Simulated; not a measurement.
# MnSi: parallel and opposed starts

A self-consistent run ends on one state, which hangs on the start. Several orders of MnSi are therefore started and their energies compared.

Method: PBE; plane-wave spin-polarised DFT, collinear, default PAW files, self-consistent single point.

Experimental background.

“Understanding the muSR spectra of MnSi without magnetic polarons” (2014, arxiv:1405.0140) quotes from earlier work for MnSi, cubic B20 (bulk crystal, 0 K): moment (static ordered moment per Mn, T to 0 K) about 0.4 μB [Rounded literature value for the low-temperature limit].

The database entry behind the starting cell differs from later determinations by our own check (0.1 to 0.3 % short, probably kX units), so it need not match the best structure at ambient conditions.

**1. Set-up**

The structure is cubic, space group P2_13 (No. 198). The conventional cell has a = 4.548 Å, b = 4.548 Å, c = 4.548 Å, α = 90.00°, β = 90.00°, γ = 90.00°. Mn has 7 Si at 2.30 to 2.53 Å nearest. Si has 7 Mn at 2.30 to 2.53 Å nearest. Farther neighbours are not listed.

As a file:

```cif
data_structure
_symmetry_space_group_name_H-M 'P2_13'
_symmetry_Int_Tables_number 198
_cell_length_a 4.5480
_cell_length_b 4.5480
_cell_length_c 4.5480
_cell_angle_alpha 90.000
_cell_angle_beta 90.000
_cell_angle_gamma 90.000
_cell_volume 94.07
loop_
_atom_site_label
_atom_site_type_symbol
_atom_site_symmetry_multiplicity
_atom_site_Wyckoff_symbol
_atom_site_fract_x
_atom_site_fract_y
_atom_site_fract_z
_atom_site_occupancy
Mn1 Mn 4 a 0.13800 0.13800 0.13800 1
Si1 Si 4 a 0.84600 0.84600 0.84600 1
```

**2. Start 1: ferro ++++**

The density is converged from the given moments; the state reached depends on that start.

All moments start parallel, the simplest order.

input.yaml reads:

```yaml
crystal:
  lattice:
    - [4.548, 0.0, 0.0]
    - [0.0, 4.548, 0.0]
    - [0.0, 0.0, 4.548]
  atoms:
    - { symbol: Mn, position: [0.138, 0.138, 0.138], spin: 3.5 }
    - { symbol: Mn, position: [0.362, 0.862, 0.638], spin: 3.5 }
    - { symbol: Mn, position: [0.638, 0.362, 0.862], spin: 3.5 }
    - { symbol: Mn, position: [0.862, 0.638, 0.362], spin: 3.5 }
    - { symbol: Si, position: [0.846, 0.846, 0.846] }
    - { symbol: Si, position: [0.654, 0.154, 0.346] }
    - { symbol: Si, position: [0.346, 0.654, 0.154] }
    - { symbol: Si, position: [0.154, 0.346, 0.654] }
magnetization:
  spin_polarized: true
kpoints:
  mp_grid: { grid: [8, 8, 8] }
hamiltonian:
  xc: pbe
scf:
  occupations: { method: fermi_dirac, width: 0.15 }
  lower_state_search: "off"
checkpoint:
  write: ground.run
  compress: false
  write_wavefunctions: false
  write_every: 100000
```

On the command line:

```
$ dft run input.yaml --threads 4 --pin off --max-ram 8192MiB --backend cpu --events-out ev --progress --plain --runs-dir out
```

Then come: start 2: antiferro q=(1/2,1/2,1/2) +−+−+−+−; run 3 (antiferro q=(0,0,1/2) +−+−+−−+); start 4: antiferro q=(0,0,1/2) +−+−−++−; order 5, typed as antiferro q=(0,1/2,1/2) +−+−−++−; run 6 (antiferro ++−−); the states side by side. Settings of the main run: cutoff 420 eV, 8×8×8 k-mesh, Fermi-Dirac occupations, smearing width 0.15 eV, search for lower states off, start orbitals atoms.

In doubt: warnings of the run leave room for a lower electronic state (in some of the runs), so energies may not be the lowest and differences between runs may mislead.

What does the calculation give for the largest site moment in that state and net moment a cell in that state?

The site moments add up to 3.67 μB, near the cell's 3.76 μB; the rest lies between the atoms. Symmetry leaves 2 kinds of site among the 8 atoms, and equivalent atoms carry values of equal size. Of the runs that finished, the ferromagnetic state from the start «ferro ++++» lies lowest, with moments up to 0.959 μB, 17 meV a magnetic atom below the next, an antiferromagnetic state.

- lowest state found: ferromagnetic (started as ferro ++++)
- largest site moment in that state: 0.959 μB
- net moment a cell in that state: 3.76 μB
- next state: antiferromagnetic, 17.3 meV a magnetic atom higher

1 of 5 starts lost or turned typed moments, so their energies belong to the state reached, not the one typed. Not in the ranking, since the run did not finish: «antiferro q=(1/2,1/2,1/2) +−+−+−+−». These are free energies at a smearing of 0.15 eV; extrapolated to zero width the step to the next state is 27.4 meV a magnetic atom.

Comparison with the measured values:

| quantity | measured | PBE |
| --- | --- | --- |
| moment (Mn) (μB) | 0.4 | 0.96 (+139.8 %) |

Measured values from arxiv:1405.0140 (2014).

How well it matches: The moment is off by +139.8 %. No cell relaxation is part of this session.

Measured cost of this study's runs, whether or not they are used above (PBE, spin-polarised, MnSi, cutoff 420 eV), all on 4 threads of Arm Neoverse V2, shared host:

| run | atoms | k-mesh | runs | wall time |
| --- | --- | --- | --- | --- |
| SCF | 8 | 8×8×8 | 2 | 13 to 81 s each |
| SCF (stopped at its time limit) | 16 | 4×8×8 | 1 | 4.3 min |
| SCF | 16 | 8×8×4 | 2 | 74 s to 2 min each |
| SCF | 16 | 8×4×8 | 1 | 79 s |

[Logs and program files are shortened in this print: banners, set-up blocks, solver, clock and traceback lines can be left out without a mark of their own.]

[Logs are printed without paths, hosts, clocks, repeated set-up lines and the standing remarks that a program may print on its own settings, such as how far it seeks lower states.]

[Hosts, paths, dates, database ids (printed as entryN), source tags and the programs' standing remarks are cut or masked in the printed files.]

[Where a cell is said to come from a database of computed structures, the database is the Materials Project.]
